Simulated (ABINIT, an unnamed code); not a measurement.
# A GW chain in ABINIT: NaHO (P4/nmm), part 3 of 3

Aim: the G0W0 gap of NaHO (P4/nmm) on LDA, step by step.

ABINIT 10.8.3; LDA and many-body steps on it, plane waves. Known limits of the many-body steps: not at the basis limit; coarse k mesh.

So far. Step 3 (Bands along the symmetry lines): The gap is 3.194 eV, as in the run before at this level. Step 4 (Empty states on the mesh, 2×2×4 mesh, 50 bands): On this mesh the gap is 3.194 eV.

### 5. Screening, 2×2×4 mesh, 46 bands, screening to 98 eV

The RPA dielectric matrix is built and inverted for each q.

This step: RPA screening on LDA, plane waves, norm-conserving pseudopotentials.

The input, run.abi:

```
acell 3*1.0 Angstrom
rprim 
  4.410346716200 0.000000000000 0.000000000000
  0.000000000000 4.410346716200 0.000000000000
  0.000000000000 0.000000000000 3.215392708200
ntypat 3
znucl 11 1 8
natom 6
typat 1 1 2 2 3 3
xred 
  0.000000000000 0.000000000000 0.000000000000
  0.500000000000 0.500000000000 0.000000000000
  0.000000000000 0.500000000000 0.535675870000
  0.500000000000 0.000000000000 0.464324130000
  0.000000000000 0.500000000000 0.235235840000
  0.500000000000 0.000000000000 0.764764160000
pp_dirpath "pseudos"
pseudos "Na.upf, H.upf, O.upf"
ecut 38
ngkpt 2 2 4
nshiftk 1
shiftk 0 0 0
kptopt 1
chksymbreak 0
istwfk *1
occopt 1
irdwfk 1
optdriver 3
nband 46
ecuteps 3.6
inclvkb 2
awtr 1
symchi 1
indata_prefix "in"
outdata_prefix "out"
tmpdata_prefix "tmp"
```

The run is started by

```bash
> OMP_NUM_THREADS=1 mpirun -n 4 abinit run.abi > log
```

Numbers of over 12 decimals in the logs are rounded to 6 here.

Output:

```text
.Version 10.8.3 of ABINIT. v10.8.2 released Aug 2026.

 Symmetries : space group P4/n m m (#129); Bravais tP (primitive tetrag.)
[... echo of the input left out ...]
== DATASET  1 ==================================================================
-   mpi_nproc: 4, omp_nthreads: 1 (-1 if OMP is not activated)

--- !DatasetInfo
iteration_state: {dtset: 1, }
dimensions: {natom: 6, nkpt: 9, mband: 46, nsppol: 1, nspinor: 1, nspden: 1, mpw: 4789, }
cutoff_energies: {ecut:  38.0, pawecutdg:  -1.0, }
electrons: {nelect:   3.20000000E+01, charge:   0.00000000E+00, occopt:   1.00000000E+00, tsmear:   1.00000000E-02, }

 SCREENING: Calculation of the susceptibility and dielectric matrices

 Based on a program developped by R.W. Godby, V. Olevano, G. Onida, and L. Reining.
 Incorporated in ABINIT by V. Olevano, G.-M. Rignanese, and M. Torrent.
.Using double precision arithmetic ; gwpc =  8

[... cell and pseudopotentials left out ...]
--------------------------------------------------------------------------------

 ==== K-mesh for the wavefunctions ====
 Number of points in the irreducible wedge :     9
[... list of points left out ...]
 Together with 16 symmetry operations and time-reversal symmetry
 yields    16 points in the full Brillouin Zone.

 ==== Q-mesh for the screening function ====
 Number of points in the irreducible wedge :     9
[... list of points left out ...]
 Together with 16 symmetry operations and time-reversal symmetry
 yields    16 points in the full Brillouin Zone.

 setmesh: FFT mesh size selected  =    32x   32x   24
          total number of points  =        24576

 vcoul_init : cutoff-mode = AUXILIARY_FUNCTION
 q-points for optical limit:   1
     1)      0.000010    0.000020    0.000030

- screening: taking advantage of time-reversal symmetry
- Maximum band index for partially occupied states nbvw = 16
- Remaining bands to be divided among processors   nbcw = 30
- Number of bands treated by each node ~7

 Number of electrons calculated from density =   32.0000; Expected =   32.0000
 average of density, n =  0.075818
 r_s =    1.4657
 omega_plasma =   26.5609 [eV]

 calculating chi0 at frequencies [eV] :
  1    0.000000E+00    0.000000E+00
  2    0.000000E+00    2.656089E+01

--------------------------------------------------------------------------------
  q-point number  1        q = ( 0.000000, 0.000000, 0.000000) [r.l.u.]
--------------------------------------------------------------------------------
[... chi0 elements left out ...]
 For q-point:  0.000010 0.000020 0.000030
  dielectric constant =   2.3349
  dielectric constant without local fields =   2.5443

  Average fulfillment of the sum rule on Im[epsilon] for q-point    1 :     25.00  [%]
[... wings left out ...]
  q-point number  2        q = ( 0.500000, 0.000000, 0.000000) [r.l.u.]
--------------------------------------------------------------------------------
[... chi0 elements left out ...]
  Average fulfillment of the sum rule on Im[epsilon] for q-point    2 :     33.35  [%]

 [... 7 further q-points ...]
```

This step gave:

```yaml
eps_infinity_with_local_fields_on_this_mesh_along_the_program_s_q_direction: 2.335
the_same_without_local_fields: 2.544
plasma_frequency: 26.56 eV
plane_waves_in_the_screening_matrix: 153
```

Local fields lower ε∞ by 8 %. On a Γ-centred mesh this coarse the value itself is usually too large, while a short band sum pulls it down.

### 6. Self-energy, 2×2×4 mesh, 46 bands, screening to 98 eV

The self-energy is evaluated for the states that the input lists, and the levels follow from it, in one-shot runs by the linearised quasiparticle equation.

This step: G0W0 on LDA, plane waves, norm-conserving pseudopotentials.

run.abi, as its differences from that of step 5:

```diff
@@ -27,8 +27,17 @@
 irdwfk 1
-optdriver 3
+optdriver 4
 nband 46
+gwcalctyp 0
+ecutsigx 38
+symsigma 1
+nkptgw 2
+kptgw 
+  0.5000000000 0.5000000000 0.0000000000
+  0.0000000000 0.0000000000 0.0000000000
+bdgw 
+  15 18
+  15 18
 ecuteps 3.6
-inclvkb 2
-awtr 1
-symchi 1
+irdscr 1
+ppmodel 1
 indata_prefix "in"
```

Output:

```text
.Version 10.8.3 of ABINIT. v10.8.2 released Aug 2026.

 Symmetries : space group P4/n m m (#129); Bravais tP (primitive tetrag.)
[... echo of the input left out ...]
== DATASET  1 ==================================================================
-   mpi_nproc: 4, omp_nthreads: 1 (-1 if OMP is not activated)

--- !DatasetInfo
iteration_state: {dtset: 1, }
dimensions: {natom: 6, nkpt: 9, mband: 46, nsppol: 1, nspinor: 1, nspden: 1, mpw: 4789, }
cutoff_energies: {ecut:  38.0, pawecutdg:  -1.0, }
electrons: {nelect:   3.20000000E+01, charge:   0.00000000E+00, occopt:   1.00000000E+00, tsmear:   1.00000000E-02, }

 SIGMA: Calculation of the GW corrections

 Based on a program developped by R.W. Godby, V. Olevano, G. Onida, and L. Reining.
 Incorporated in ABINIT by V. Olevano, G.-M. Rignanese, and M. Torrent.
.Using double precision arithmetic ; gwpc =  8

[... cell and pseudopotentials left out ...]
--------------------------------------------------------------------------------

 ==== K-mesh for the wavefunctions ====
 Number of points in the irreducible wedge :     9
[... list of points left out ...]
 Together with 16 symmetry operations and time-reversal symmetry
 yields    16 points in the full Brillouin Zone.

 ==== Q-mesh for screening function ====
 Number of points in the irreducible wedge :     9
[... list of points left out ...]
 Together with 16 symmetry operations and time-reversal symmetry
 yields    16 points in the full Brillouin Zone.

 vcoul_init : cutoff-mode = AUXILIARY_FUNCTION
 q-points for optical limit:   1
     1)      0.000010    0.000020    0.000030
 setmesh: FFT mesh size selected  =    48x   48x   36
          total number of points  =        82944

 Number of electrons calculated from density =   32.0000; Expected =   32.0000
 average of density, n =  0.075818
 r_s =    1.4657
 omega_plasma =   26.5609 [eV]

 === KS Band Gaps ===
  >>>> For spin  1
   Minimum direct gap =   3.2410 [eV], located at k-point      :   0.0000  0.0000  0.0000
   Fundamental gap    =   3.1944 [eV], Top of valence bands at :   0.5000  0.5000  0.0000
                                       Bottom of conduction at :   0.0000  0.0000  0.0000
 SIGMA fundamental parameters:
 PLASMON POLE MODEL  1
 number of plane-waves for SigmaX                 4789
 number of plane-waves for SigmaC and W            153
 number of plane-waves for wavefunctions          4789
 number of bands                                    46
 number of independent spin polarizations            1
 number of spinorial components                      1
 number of k-points in IBZ                           9
 number of q-points in IBZ                           9
 number of symmetry operations                      16
 number of k-points in BZ                           16
 number of q-points in BZ                           16
 number of frequencies for dSigma/dE                 9
 frequency step for dSigma/dE [eV]                0.25
 number of omega for Sigma on real axis              0
 max omega for Sigma on real axis  [eV]           0.00
 zcut for avoiding poles [eV]                     0.10

 EPSILON^-1 parameters (SCR file):
 dimension of the eps^-1 matrix on file            153
 dimension of the eps^-1 matrix used               153
 number of plane-waves for wavefunctions          4789
 number of bands                                    46
 number of q-points in IBZ                           9
 number of frequencies                               2
 number of real frequencies                          1
 number of imag frequencies                          1

 matrix elements of self-energy operator (all in [eV])

 Perturbative Calculation

--- !SelfEnergy_ee
iteration_state: {dtset: 1, }
kpoint     : [   0.500,    0.500,    0.000, ]
spin       : 1
KS_gap     :    6.001
QP_gap     :    9.305
Delta_QP_KS:    3.304
data: !SigmaeeData |
     Band     E0 <VxcDFT>   SigX SigC(E0)      Z dSigC/dE  Sig(E)    E-E0       E
       15  -0.607 -18.975 -24.863   4.434   0.795  -0.258 -20.130  -1.155  -1.762
       16  -0.607 -18.975 -24.863   4.434   0.795  -0.258 -20.130  -1.155  -1.762
       17   5.394 -10.520  -5.329  -2.705   0.864  -0.157  -8.371   2.149   7.542
       18   5.394 -10.520  -5.329  -2.705   0.864  -0.157  -8.371   2.149   7.542

--- !SelfEnergy_ee
iteration_state: {dtset: 1, }
kpoint     : [   0.000,    0.000,    0.000, ]
spin       : 1
KS_gap     :    3.241
QP_gap     :    6.285
Delta_QP_KS:    3.044
data: !SigmaeeData |
     Band     E0 <VxcDFT>   SigX SigC(E0)      Z dSigC/dE  Sig(E)    E-E0       E
       15  -0.654 -18.927 -24.845   4.431   0.795  -0.258 -20.109  -1.182  -1.836
       16  -0.654 -18.927 -24.845   4.431   0.795  -0.258 -20.109  -1.182  -1.836
       17   2.587 -10.080  -5.449  -2.491   0.870  -0.149  -8.218   1.862   4.449
       18   6.670 -10.454  -4.999  -2.765   0.862  -0.159  -8.135   2.320   8.989

== END DATASET(S) ==============================================================
================================================================================

 -outvars: echo values of variables after computation  --------
           etotal      0.0000000000E+00
            nband          46
             nkpt           9
          spgroup         129
 [... the other variables as echoed above ...]

 Calculation completed.
```

This step gave:

| Item | Value |
| --- | --- |
| G0W0 gap on the points computed | 6.211 eV |
| starting gap on the mesh | 3.194 eV |
| k of the valence top | 0.5, 0.5, 0 |
| k of the conduction bottom | 0, 0, 0 |
| Z at the valence top | 0.795 |
| Z at the conduction bottom | 0.87 |
| least direct G0W0 gap on the computed points | 6.285 eV |

The gap on the mesh goes from 3.19 eV to 6.21 eV, a correction of +3.02 eV.

Limits: finite bands, cutoff and mesh; coarse k mesh. v1 is the top filled band, c1 the lowest empty one. The levels before and after the correction (eV, zero at the valence-band top of each column):

```csv
,conduction bottom,valence top
Kohn-Sham,3.19,0.00
G0W0,6.21,0.00
```

```csv
,level,energy (eV)
Kohn-Sham,(0.5 0.5 0) v2-v1,0.000
Kohn-Sham,(0.5 0.5 0) c1-c2,6.001
Kohn-Sham,Γ v2-v1,-0.047
Kohn-Sham,Γ c1,3.194
Kohn-Sham,Γ c2,7.277
G0W0,(0.5 0.5 0) v2-v1,0.000
G0W0,(0.5 0.5 0) c1-c2,9.304
G0W0,Γ v2-v1,-0.074
G0W0,Γ c1,6.211
G0W0,Γ c2,10.751
```

### 8. Outcome

```yaml
lda_gap: 3.19 eV, indirect (only 47 meV under the direct gap)
g0w0_gap_on_the_mesh: 6.21 eV
gw_settings: 2×2×4 mesh, 46 bands, screening to 98 eV, Godby-Needs plasmon pole
known_limits: not at the basis limit; coarse k mesh
```

What this shows: G0W0 moves the gap on the mesh from 3.19 eV to 6.21 eV (+3.02 eV), with Z of 0.80 and 0.87 at the edges. Local fields lower the RPA ε∞ on this mesh from 2.54 to 2.33; a Γ-centred mesh this coarse tends to raise both, most where the direct gap is narrow, while a short band sum lowers them. Only 2 of the mesh's irreducible points were corrected, so a valley elsewhere could overtake. The dearest step here is «ground state». Bands and cutoff are finite, so the gap is not at the basis limit. The miss can reach some tenths of an eV and take either sign; the mesh is an error of its own. In the G0W0 run levels were corrected at 2 k points alone, so a gap called «on the mesh» is the least over those, and an edge elsewhere would be missed. The 2×2×4 mesh is coarse for this cell, which bears on the long-range parts of exchange and screening.

[Paths, hosts, dates, memory and timing lines, banners, echoed tables and standing remarks are left out of the program output.]

[Logs are printed without paths, hosts, clocks, repeated set-up lines and the standing remarks that a program may print on its own settings, such as how far it seeks lower states.]

[Runs of the session that timed out or met a known fault of the program may be left out.]

[Hosts, paths, dates, database ids (printed as entryN), source tags and the programs' standing remarks are cut or masked in the printed files.]

[G0W0 gaps are taken among the corrected bands and points alone; a level outside them can change the order at an edge.]

[Where the unnamed code stands beside ABINIT at settings called matched, ABINIT's density can come from a denser mesh and the files from another edition; pairs whose starting gaps differed by over 0.03 eV were left out, so agreement reads better than it is.]
